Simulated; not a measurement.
# H_i (bond centre, by F) in KAsF6 (R-3), charge −1

How does the lattice of KAsF6 (R-3) respond to H_i (bond centre, by F) at charge −1, and which states lie at the filling edge? The model is a cell of 64 host atoms with 1 H put in.

Main program and level: unnamed code; plane-wave PAW DFT, PBEsol; relaxation and single points of a defect supercell at fixed charge in a uniform background.

## (1) The starting structure

The cell holds 65 atoms: 8 K, 8 As, 48 F and 1 H. Cell: a = 9.871 Å, b = 9.871 Å, c = 9.871 Å, α = 98.2°, β = 98.2°, γ = 98.2°. It derives from KAsF6 (space group R-3). Nearest the centre at fractional (0.442, 0.431, 0.520): H65 at 0.00 Å, F14 at 0.86 Å, As58 at 0.89 Å, F23 at 1.94 Å, F32 at 1.96 Å, F37 at 1.96 Å, F43 at 1.99 Å, F52 at 2.64 Å. The cell carries charge −1.

The host's dielectric constants go in as inputs: (1.98, 1.98, 2.03) for the electrons alone, (8.00, 8.00, 5.61) with the ions, from a response run on this crystal (DFPT, PBEsol) at that run's own cell.

The cell's shortest repeat is 9.9 Å.

## (2) Relaxation, PBEsol

Each atom starts 0.05 Å or so off its site in a random direction. Forces are taken at the zone centre alone. The cell holds 1 electron more than the neutral one, with a uniform background that keeps it neutral on the whole.

Input file qm1.relax_smeared/input.yaml:

```yaml
crystal:
  lattice:
    - [7.45954646, 4.30677116, 4.82164647]
    - [-7.45954646, 4.30677116, 4.82164647]
    - [0.0, -8.61354232, 4.82164647]
  atoms:
    - { symbol: K, position: [0.25, 0.25, 0.25] }
    - { symbol: As, position: [0.0, 0.0, 0.0] }
    - { symbol: F, position: [0.13879414, 0.46220658, 0.11197573] }
    - { symbol: F, position: [0.11197573, 0.13879414, 0.46220658] }
    - { symbol: F, position: [0.03779342, 0.38802427, 0.36120586] }
    - { symbol: F, position: [0.38802427, 0.36120586, 0.03779342] }
    - { symbol: F, position: [0.36120586, 0.03779342, 0.38802427] }
    - { symbol: F, position: [0.46220658, 0.11197573, 0.13879414] }
    - { symbol: K, position: [0.25, 0.25, 0.75] }
    - { symbol: As, position: [0.0, 0.0, 0.5] }
    - { symbol: F, position: [0.13879414, 0.46220658, 0.61197573] }
    - { symbol: F, position: [0.11197573, 0.13879414, 0.96220658] }
    - { symbol: F, position: [0.03779342, 0.38802427, 0.86120586] }
    - { symbol: F, position: [0.38802427, 0.36120586, 0.53779342] }
    - { symbol: F, position: [0.36120586, 0.03779342, 0.88802427] }
    - { symbol: F, position: [0.46220658, 0.11197573, 0.63879414] }
    - { symbol: K, position: [0.25, 0.75, 0.25] }
    - { symbol: As, position: [0.0, 0.5, 0.0] }
    - { symbol: F, position: [0.13879414, 0.96220658, 0.11197573] }
    - { symbol: F, position: [0.11197573, 0.63879414, 0.46220658] }
    - { symbol: F, position: [0.03779342, 0.88802427, 0.36120586] }
    - { symbol: F, position: [0.38802427, 0.86120586, 0.03779342] }
    - { symbol: F, position: [0.36120586, 0.53779342, 0.38802427] }
    - { symbol: F, position: [0.46220658, 0.61197573, 0.13879414] }
    - { symbol: K, position: [0.25, 0.75, 0.75] }
    - { symbol: As, position: [0.0, 0.5, 0.5] }
    - { symbol: F, position: [0.13879414, 0.96220658, 0.61197573] }
    - { symbol: F, position: [0.11197573, 0.63879414, 0.96220658] }
    - { symbol: F, position: [0.03779342, 0.88802427, 0.86120586] }
    - { symbol: F, position: [0.38802427, 0.86120586, 0.53779342] }
    - { symbol: F, position: [0.36120586, 0.53779342, 0.88802427] }
    - { symbol: F, position: [0.46220658, 0.61197573, 0.63879414] }
    - { symbol: K, position: [0.75, 0.25, 0.25] }
    - { symbol: As, position: [0.5, 0.0, 0.0] }
    - { symbol: F, position: [0.63879414, 0.46220658, 0.11197573] }
    - { symbol: F, position: [0.61197573, 0.13879414, 0.46220658] }
    - { symbol: F, position: [0.53779342, 0.38802427, 0.36120586] }
    - { symbol: F, position: [0.88802427, 0.36120586, 0.03779342] }
    - { symbol: F, position: [0.86120586, 0.03779342, 0.38802427] }
    - { symbol: F, position: [0.96220658, 0.11197573, 0.13879414] }
    - { symbol: K, position: [0.75, 0.25, 0.75] }
    - { symbol: As, position: [0.5, 0.0, 0.5] }
    - { symbol: F, position: [0.63879414, 0.46220658, 0.61197573] }
    - { symbol: F, position: [0.61197573, 0.13879414, 0.96220658] }
    - { symbol: F, position: [0.53779342, 0.38802427, 0.86120586] }
    - { symbol: F, position: [0.88802427, 0.36120586, 0.53779342] }
    - { symbol: F, position: [0.86120586, 0.03779342, 0.88802427] }
    - { symbol: F, position: [0.96220658, 0.11197573, 0.63879414] }
    - { symbol: K, position: [0.75, 0.75, 0.25] }
    - { symbol: As, position: [0.5, 0.5, 0.0] }
    - { symbol: F, position: [0.63879414, 0.96220658, 0.11197573] }
    - { symbol: F, position: [0.61197573, 0.63879414, 0.46220658] }
    - { symbol: F, position: [0.53779342, 0.88802427, 0.36120586] }
    - { symbol: F, position: [0.88802427, 0.86120586, 0.03779342] }
    - { symbol: F, position: [0.86120586, 0.53779342, 0.38802427] }
    - { symbol: F, position: [0.96220658, 0.61197573, 0.13879414] }
    - { symbol: K, position: [0.75, 0.75, 0.75] }
    - { symbol: As, position: [0.5, 0.5, 0.5] }
    - { symbol: F, position: [0.63879414, 0.96220658, 0.61197573] }
    - { symbol: F, position: [0.61197573, 0.63879414, 0.96220658] }
    - { symbol: F, position: [0.53779342, 0.88802427, 0.86120586] }
    - { symbol: F, position: [0.88802427, 0.86120586, 0.53779342] }
    - { symbol: F, position: [0.86120586, 0.53779342, 0.88802427] }
    - { symbol: F, position: [0.96220658, 0.61197573, 0.63879414] }
    - { symbol: H, position: [0.442025, 0.430776, 0.519555] }
  host:
    repeats: [2, 2, 2]
    atoms:
      - { symbol: K, position: [0.5, 0.5, 0.5] }
      - { symbol: As, position: [0.0, 0.0, 0.0] }
      # ... 6 more atoms of the perfect host
total_charge: -1
basis:
  ecutwfc: 420
  xc_grid: 2
hamiltonian:
  xc: pbesol
kpoints:
  mp_grid: { grid: [1, 1, 1] }
scf:
  occupations: { method: fermi_dirac, width: 0.01 }
  max_iter: 80
output:
  forces: true
  charged_corrections:
    epsilon: [1.98, 1.98, 2.03]
    static_epsilon: [8.0, 8.0, 5.61]
    defect_position: [0.442025, 0.430776, 0.519555]
relax:
  f_tol: 0.01
  max_steps: 80
  random_displacement: { amplitude: 0.05, seed: 1426 }
checkpoint:
  write: "../qm1.relax_smeared.run"
  compress: false
  write_wavefunctions: true
  write_every: 100000
```

Launch:

```bash
dft run input.yaml --threads 4 --pin off --max-ram 7536MiB --backend cpu --events-out ev --progress --plain --runs-dir out
```

Numbers of over 12 decimals in the logs are rounded to 6 here.

The log of the run:

```text
[... repeated set-up lines and file paths are left out, and long positions are rounded to six places ...]
Engine: dft, aarch64-unknown-linux-gnu
Pseudopotentials: kind: paw
Pseudopotential: K, paw, valence charge 9, recommended cutoff 420 eV (normal), K.paw
Pseudopotential: As, paw, valence charge 15, recommended cutoff 420 eV (normal), As.paw
Pseudopotential: F, paw, valence charge 7, recommended cutoff 420 eV (normal), F.paw
Pseudopotential: H, paw, valence charge 1, recommended cutoff 420 eV (normal), H.paw
Functional definition: PBEsol
  exchange = pbesol_x
  correlation = pbesol_c
Crystal: 65 atoms, lattice volume = 929.417 Å³
Basis set: ecut = 420 eV, 18215 PW (Γ), exchange–correlation on 144×144×144 points (8 copies of the dense FFT grid, shifted against one another)
Bands: 330, of which v1, the nominal top of the filled ones, is band 265 counted from 1 (264 counted from 0)
Symmetry: 1 space group operations
k-points: 1
Non-local potential: K, projectors of the file, l = 0: 3, l = 1: 2, l = 2: 2
Non-local potential: As, projectors of the file, l = 0: 2, l = 1: 2, l = 2: 3, l = 3: 1
Non-local potential: F, projectors of the file, l = 0: 2, l = 1: 2, l = 2: 1
Non-local potential: H, projectors of the file, l = 0: 2, l = 1: 1
PAW form: soft (Blöchl's): semilocal exchange-correlation on the pseudo side does not see the compensation charge
PAW frozen core: K, regenerated for the run's functional, and the local potential with it (the file was generated under x = pbe(κ = 0.804, μ = 0.219515), c = pbe(β = 0.066725))
PAW frozen core: As, regenerated for the run's functional, and the local potential with it (the file was generated under x = pbe(κ = 0.804, μ = 0.219515), c = pbe(β = 0.066725))
PAW frozen core: F, regenerated for the run's functional, and the local potential with it (the file was generated under x = pbe(κ = 0.804, μ = 0.219515), c = pbe(β = 0.066725))
PAW one-centre angular grid: K, 110 points (default); XC on 64 Gauss nodes
PAW one-centre angular grid: As, 590 points (default); XC on 64 Gauss nodes
PAW one-centre angular grid: F, 110 points (default); XC on 64 Gauss nodes
PAW one-centre angular grid: H, 110 points (default); XC on 64 Gauss nodes
Initial density: superposition of atomic densities (neutral atoms scaled as one to the charged cell's electrons: chi_scale 0, normalization atom), corrected by the library's trained network
Initial wavefunctions: pseudopotential atomic-orbital guess
Functional: x = pbesol(κ = 0.804, μ = 0.123457), c = pbesol(β = 0.046)
SCF iter   1: F=—  HF=-89068.017710 eV  |F-HF|=—  |Δ(HF+E_count)|=         —  Δρ=2.69e-2  dr2=8.22e0  ethr=1.77e-3  ⟨swp⟩=6.0  Hψ=1372  notcnv=0  defer=39
preconditioner: auto → Resta (q_TF=auto, 2.484 Å⁻¹)  ε∞=2.9  [insulator: Δε(μ)=2.456 eV  Ē_g=18.552 eV  σ=0.010 eV  W_gap=1.00  n_scr=230 (ndim 8)  ℏωp=25.8 eV  f_vac=0.210  D(μ)=0.00/eV (n_scr^D=0)  ε∞_Penn≈2.9]
SCF iter   2: F=—  HF=-89065.790588 eV  |F-HF|=—  |Δ(HF+E_count)|=    2.23e0  Δρ=1.32e-2  dr2=8.92e-1  ethr=1.55e-3  ⟨swp⟩=3.0  Hψ=653  notcnv=0  defer=58
SCF iter   3: F=—  HF=-89065.738548 eV  |F-HF|=—  |Δ(HF+E_count)|=   5.20e-2  Δρ=7.47e-3  dr2=1.16e0  ethr=1.68e-4  ⟨swp⟩=3.0  Hψ=653  notcnv=0  defer=58
SCF iter   4: F=—  HF=-89065.619286 eV  |F-HF|=—  |Δ(HF+E_count)|=   1.19e-1  Δρ=6.71e-3  dr2=4.69e-1  ethr=1.68e-4  ⟨swp⟩=2.0  Hψ=495  notcnv=0  defer=58
SCF iter   5: F=—  HF=-89065.591905 eV  |F-HF|=—  |Δ(HF+E_count)|=   2.74e-2  Δρ=4.04e-3  dr2=1.53e-1  ethr=8.84e-5  ⟨swp⟩=2.0  Hψ=273  notcnv=0  defer=58
SCF iter   6: F=—  HF=-89065.581383 eV  |F-HF|=—  |Δ(HF+E_count)|=   1.05e-2  Δρ=1.81e-3  dr2=3.54e-2  ethr=2.88e-5  ⟨swp⟩=2.0  Hψ=496  notcnv=0  defer=58
SCF iter   7: F=—  HF=-89065.578777 eV  |F-HF|=—  |Δ(HF+E_count)|=   2.61e-3  Δρ=1.34e-4  dr2=2.23e-4  ethr=6.68e-6  ⟨swp⟩=2.0  Hψ=490  notcnv=0  defer=58
SCF iter   8: F=—  HF=-89065.580257 eV  |F-HF|=—  |Δ(HF+E_count)|=   1.48e-3  Δρ=1.91e-4  dr2=5.08e-4  ethr=4.20e-8  ⟨swp⟩=2.0  Hψ=537  notcnv=0  defer=58
SCF iter   9: F=—  HF=-89065.580235 eV  |F-HF|=—  |Δ(HF+E_count)|=   2.25e-5  Δρ=3.49e-5  dr2=1.83e-5  ethr=4.20e-8  ⟨swp⟩=2.0  Hψ=442  notcnv=0  defer=58
SCF iter  10: F=—  HF=-89065.580236 eV  |F-HF|=—  |Δ(HF+E_count)|=   1.36e-6  Δρ=1.48e-5  dr2=3.21e-6  ethr=3.46e-9  ⟨swp⟩=2.0  Hψ=537  notcnv=0  defer=58
SCF iter  11: F=-89065.580236 eV  HF=-89065.580236 eV  |F-HF|=3.99e-8  |Δ(HF+E_count)|=   6.56e-9  Δρ=4.26e-6  dr2=1.38e-7  ethr=4.72e-10  ⟨swp⟩=3.0  Hψ=864  notcnv=0
SCF 1 converged in 11 iterations: F = -89065.580236 eV  dr2 = 1.38e-7
  greatest PAW one-centre occupation: 1.000 electrons in one spin orbital (limit 2), on the As atom at site 33 (counted from 0), in its partial waves of l = 2
relax step   1: F+E_penalty+E_count = -89065.58023599 eV  Δ(F+E_penalty+E_count) = +0.000e0 eV  max|allowed force component| = 6.029e1 eV/Å  Δτ_max = 0.0000 Å  (11 SCF iters, dr2 threshold 2.50e-6 eV, accepted)
[... the SCF cycles and remarks between the steps are left out from here to the last step ...]
relax step   2: F+E_penalty+E_count = -89080.05561088 eV  Δ(F+E_penalty+E_count) = -1.448e1 eV  max|allowed force component| = 1.785e1 eV/Å  Δτ_max = 0.1996 Å  (8 SCF iters, dr2 threshold 1.00e-4 eV, accepted)
relax step   3: F+E_penalty+E_count = -89084.68513141 eV  Δ(F+E_penalty+E_count) = -4.630e0 eV  max|allowed force component| = 5.663e0 eV/Å  Δτ_max = 0.1948 Å  (6 SCF iters, dr2 threshold 1.00e-4 eV, accepted)
relax step   4: F+E_penalty+E_count = -89086.41417795 eV  Δ(F+E_penalty+E_count) = -1.729e0 eV  max|allowed force component| = 2.565e0 eV/Å  Δτ_max = 0.2000 Å  (6 SCF iters, dr2 threshold 1.00e-4 eV, accepted)
relax step   5: F+E_penalty+E_count = -89087.04051333 eV  Δ(F+E_penalty+E_count) = -6.263e-1 eV  max|allowed force component| = 1.530e0 eV/Å  Δτ_max = 0.1949 Å  (6 SCF iters, dr2 threshold 1.00e-4 eV, accepted)
relax step   6: F+E_penalty+E_count = -89087.27612965 eV  Δ(F+E_penalty+E_count) = -2.356e-1 eV  max|allowed force component| = 1.405e0 eV/Å  Δτ_max = 0.1913 Å  (7 SCF iters, dr2 threshold 1.00e-4 eV, accepted)
relax step   7: F+E_penalty+E_count = -89087.35087226 eV  Δ(F+E_penalty+E_count) = -7.474e-2 eV  max|allowed force component| = 1.224e0 eV/Å  Δτ_max = 0.0679 Å  (5 SCF iters, dr2 threshold 1.00e-4 eV, accepted)
relax step   8: F+E_penalty+E_count = -89087.44700259 eV  Δ(F+E_penalty+E_count) = -9.613e-2 eV  max|allowed force component| = 6.052e-1 eV/Å  Δτ_max = 0.1144 Å  (6 SCF iters, dr2 threshold 1.00e-4 eV, accepted)
relax step   9: F+E_penalty+E_count = -89087.48103059 eV  Δ(F+E_penalty+E_count) = -3.403e-2 eV  max|allowed force component| = 1.496e-1 eV/Å  Δτ_max = 0.0674 Å  (5 SCF iters, dr2 threshold 8.95e-5 eV, accepted)
relax step  10: F+E_penalty+E_count = -89087.37399702 eV  Δ(F+E_penalty+E_count) = +1.070e-1 eV  max|allowed force component| = 7.838e-1 eV/Å  Δτ_max = 0.2000 Å  (9 SCF iters, dr2 threshold 1.40e-6 eV, rejected (line search))
relax step  11: F+E_penalty+E_count = -89087.49816927 eV  Δ(F+E_penalty+E_count) = -1.714e-2 eV  max|allowed force component| = 4.419e-2 eV/Å  Δτ_max = 0.0634 Å  (10 SCF iters, accepted)
relax step  12: F+E_penalty+E_count = -89087.49925088 eV  Δ(F+E_penalty+E_count) = -1.082e-3 eV  max|allowed force component| = 3.666e-2 eV/Å  Δτ_max = 0.0159 Å  (7 SCF iters, dr2 threshold 1.22e-7 eV, accepted)
relax step  13: F+E_penalty+E_count = -89087.49971824 eV  Δ(F+E_penalty+E_count) = -4.674e-4 eV  max|allowed force component| = 1.968e-2 eV/Å  Δτ_max = 0.0095 Å  (7 SCF iters, dr2 threshold 1.17e-7 eV, accepted)
relax step  14: F+E_penalty+E_count = -89087.50000586 eV  Δ(F+E_penalty+E_count) = -2.876e-4 eV  max|allowed force component| = 1.301e-2 eV/Å  Δτ_max = 0.0139 Å  (7 SCF iters, dr2 threshold 1.12e-7 eV, accepted)
relax step  15: F+E_penalty+E_count = -89087.50011522 eV  Δ(F+E_penalty+E_count) = -1.094e-4 eV  max|allowed force component| = 1.140e-2 eV/Å  Δτ_max = 0.0120 Å  (7 SCF iters, accepted)
SCF iter   1: F=—  HF=-89087.499073 eV  |F-HF|=—  |Δ(HF+E_count)|=         —  Δρ=8.44e-4  dr2=1.61e-3  ethr=2.57e-6  ⟨swp⟩=4.0  Hψ=757  notcnv=0  defer=58
SCF iter   2: F=—  HF=-89087.498733 eV  |F-HF|=—  |Δ(HF+E_count)|=   3.40e-4  Δρ=3.99e-4  dr2=3.12e-4  ethr=3.05e-7  ⟨swp⟩=2.0  Hψ=594  notcnv=0  defer=58
SCF iter   3: F=—  HF=-89087.498696 eV  |F-HF|=—  |Δ(HF+E_count)|=   3.72e-5  Δρ=7.09e-5  dr2=2.23e-5  ethr=5.88e-8  ⟨swp⟩=2.0  Hψ=533  notcnv=0  defer=58
SCF iter   4: F=—  HF=-89087.500160 eV  |F-HF|=—  |Δ(HF+E_count)|=   1.46e-3  Δρ=2.79e-5  dr2=4.15e-6  ethr=4.22e-9  ⟨swp⟩=2.0  Hψ=483  notcnv=0  defer=58
SCF iter   5: F=—  HF=-89087.500160 eV  |F-HF|=—  |Δ(HF+E_count)|=   7.79e-8  Δρ=7.04e-6  dr2=3.88e-7  ethr=7.84e-10  ⟨swp⟩=2.0  Hψ=462  notcnv=0  defer=58
SCF iter   6: F=—  HF=-89087.500160 eV  |F-HF|=—  |Δ(HF+E_count)|=   9.26e-8  Δρ=4.38e-6  dr2=1.24e-7  ethr=1.89e-11  ⟨swp⟩=4.0  Hψ=1001  notcnv=0
SCF iter   7: F=-89087.500160 eV  HF=-89087.500160 eV  |F-HF|=5.06e-9  |Δ(HF+E_count)|=   8.03e-9  Δρ=1.13e-6  dr2=1.11e-8  ethr=1.89e-11  ⟨swp⟩=4.0  Hψ=960  notcnv=0
SCF 16 converged in 7 iterations: F = -89087.500160 eV  dr2 = 1.11e-8
relax step  16: F+E_penalty+E_count = -89087.50016049 eV  Δ(F+E_penalty+E_count) = -4.527e-5 eV  max|allowed force component| = 4.630e-3 eV/Å  Δτ_max = 0.0075 Å  (7 SCF iters, accepted)
NSCF: frozen V_eff on 1 k-points
the band table was solved once a step of the walk had ended and its energy, with any forces and stress, was formed, with the checks that follow a solve (1289 applications of the Hamiltonian). They found nothing against the state; [...]
SCF converged after 7 iterations
Free energy (F): -89087.500160 eV
Harris-Foulkes:  -89087.500160 eV  (|F-HF|=5.06e-9)
Internal energy: -89087.500160 eV  (E = F + TS)
E sigma→0 (E₀):  -89087.500160 eV
Fermi energy:    4.607380 eV
--- Per-component energies (eV) ---
  E_band       = -5935.395562
  E_kinetic    = 12772.795797
  E_local      = -58501.777073  (includes V_loc(G=0)·N_el)
  E_nonlocal   = -1630.309717
  E_hartree    = 24943.627526
  E_xc         = -5461.551596
  E_vxc        = -6800.894134  (∫ρ·V_xc dr)
  E_paw        = -29805.846074  (= ΣΔE_a)
  E_vpaw       = -1662.562564  (= ΣTr[D̂ρ^β])
  E_aug_tail   = 0.096313  (compensation charges beyond the density's cutoff)
  E_ewald      = -31415.167093
  E_core_change = 10.631757  (= ΣΔE_core)
  E_smearing   = -0.000000  (= −TS)
  E_closure    = -0.000000  (closes the sum)
  E_deformation_potential = -11.032869  (in the stress; not in F)
  Σ components = -89087.500160   (vs F -89087.500160, Δ=0.00e0)
--- Forces (eV/Å), atoms counted from 1 ---
  atom   1  K     -0.00016338     0.00017573    -0.00001685
  atom   2  As    -0.00265649    -0.00091610    -0.00348353
  [... 8 atoms left out ...]
  atom  11  F     -0.00047890     0.00039891    -0.00046827
  [... 2 atoms left out ...]
  atom  14  F      0.00031108     0.00219872     0.00221633
  [... 8 atoms left out ...]
  atom  23  F      0.00051010     0.00085903     0.00103433
  [... 8 atoms left out ...]
  atom  32  F      0.00037140     0.00096629    -0.00052938
  [... 4 atoms left out ...]
  atom  37  F      0.00045426     0.00101445     0.00084264
  [... 5 atoms left out ...]
  atom  43  F      0.00106695     0.00040301     0.00043689
  [... 8 atoms left out ...]
  atom  52  F     -0.00004710     0.00236326     0.00261785
  [... 5 atoms left out ...]
  atom  58  As    -0.00232876    -0.00438804    -0.00462953
  [... 6 atoms left out ...]
  atom  65  H     -0.00034592    -0.00223462    -0.00226974
  max |Σ_I F_I| component: 4.20e-5 eV/Å
--- Charged-cell corrections in eV (Makov–Payne, q = -1.000 e, ε = [8.000, 8.000, 5.610]) ---
  F (periodic)     = -89087.500160  (uncorrected; the corrections below are reported, never added to it)
  E_corr1          = +0.294588  (monopole, q²α_M/2ε̄L, of the cell on which ε is isotropic)
  F Makov-Payne    = -89087.205573  (F + E_corr1; no measured alignment; for a localised charge, not one spread in a band: unchecked)
  no potential alignment in this run, which stands beside a crystal: run the host's input off dft write-host-input, and read the two finished runs by dft place-levels (neither reads a slab, a wire or a sheet, whose cell leaves a vacuum)
--- Band table (eV) ---
  k-point 0: bands = ["-34.7519", "-34.7496", "-34.7484", "-34.7458", [... 322 left out ...] "13.3817", "13.4052", "13.4209", "13.4417"]
--- Relaxed structure (16 steps of the walk, 15 accepted, 0 SCFs on fresh bases) ---
  F+E_penalty+E_count = -89087.50016049 eV   max|allowed force component| = 4.630e-3 eV/Å
  atoms:
    - { symbol: K, position: [0.270828, 0.273020, 0.258377] }
    - { symbol: As, position: [-0.002093, 0.002208, 0.006143] }
    [... 8 atoms left out ...]
    - { symbol: F, position: [0.149040, 0.474000, 0.618083] }
    [... 2 atoms left out ...]
    - { symbol: F, position: [0.304524, 0.280888, 0.548057] }
    [... 8 atoms left out ...]
    - { symbol: F, position: [0.363348, 0.550990, 0.377699] }
    [... 8 atoms left out ...]
    - { symbol: F, position: [0.489472, 0.652987, 0.647690] }
    [... 4 atoms left out ...]
    - { symbol: F, position: [0.549727, 0.386102, 0.350199] }
    [... 5 atoms left out ...]
    - { symbol: F, position: [0.677412, 0.485363, 0.619613] }
    [... 8 atoms left out ...]
    - { symbol: F, position: [0.620111, 0.641160, 0.450699] }
    [... 5 atoms left out ...]
    - { symbol: As, position: [0.510715, 0.507617, 0.505442] }
    [... 6 atoms left out ...]
    - { symbol: H, position: [0.380024, 0.359916, 0.555098] }
```

The job ended after 100 s (4 threads of Arm Neoverse V2, shared host; peak memory 1.3 GiB; 6.2 min of CPU time).

The steps of the relaxation:

```tsv
step	energy less that of the first step (eV)	largest force component (eV/Å)
1	0.0000	60.2927
2	-14.4754	17.8519
3	-19.1049	5.6629
4	-20.8339	2.5648
5	-21.4603	1.5300
6	-21.6959	1.4053
7	-21.7706	1.2242
8	-21.8668	0.6052
9	-21.9008	0.1496
10	-21.7938	0.7838
11	-21.9179	0.0442
12	-21.9190	0.0367
13	-21.9195	0.0197
14	-21.9198	0.0130
15	-21.9199	0.0114
16	-21.9199	0.0046
```

Relaxation step 10 was tried and not accepted.

The atoms that moved most (Å, from the sites as typed, ahead of the random displacement, the mean shift of all atoms taken out):

```tsv
atom	dx	dy	dz	length
F14	-0.021	-0.799	-0.735	1.086
H65	0.069	-0.884	-0.463	1.000
F4	-0.144	0.105	-0.408	0.445
F32	-0.099	0.212	0.378	0.445
K9	-0.057	-0.400	-0.096	0.415
F43	0.118	0.195	0.340	0.410
F39	0.018	-0.210	-0.285	0.354
K25	0.249	0.186	0.076	0.319
```

The largest force component ends at 0.0046 eV/Å, within the tolerance of 0.01 eV/Å. The energy fell by 21.92 eV, counted from the randomly displaced start.

Neighbours of H65 at the end:

```tsv
atom	distance (Å)
F14	0.987
As58	1.969
F23	2.756
F11	2.791
F37	2.820
F32	2.907
K1	2.933
F16	2.941
F43	2.961
```

Among the bonds that opened: F14–As58 1.75 to 2.92 Å.

[end of part 1 of 2]

[Logs are printed without paths, hosts, clocks, repeated set-up lines and the standing remarks that a program may print on its own settings, such as how far it seeks lower states.]

[Hosts, paths, dates, database ids (printed as entryN), source tags and the programs' standing remarks are cut or masked in the printed files.]

[A defect's name tells the site on which it was built; relaxed atoms can leave that site.]

[For some hosts the program warned that the k-mesh of the response run may be too coarse for force constants and the static dielectric constant; such warnings are not shown here.]
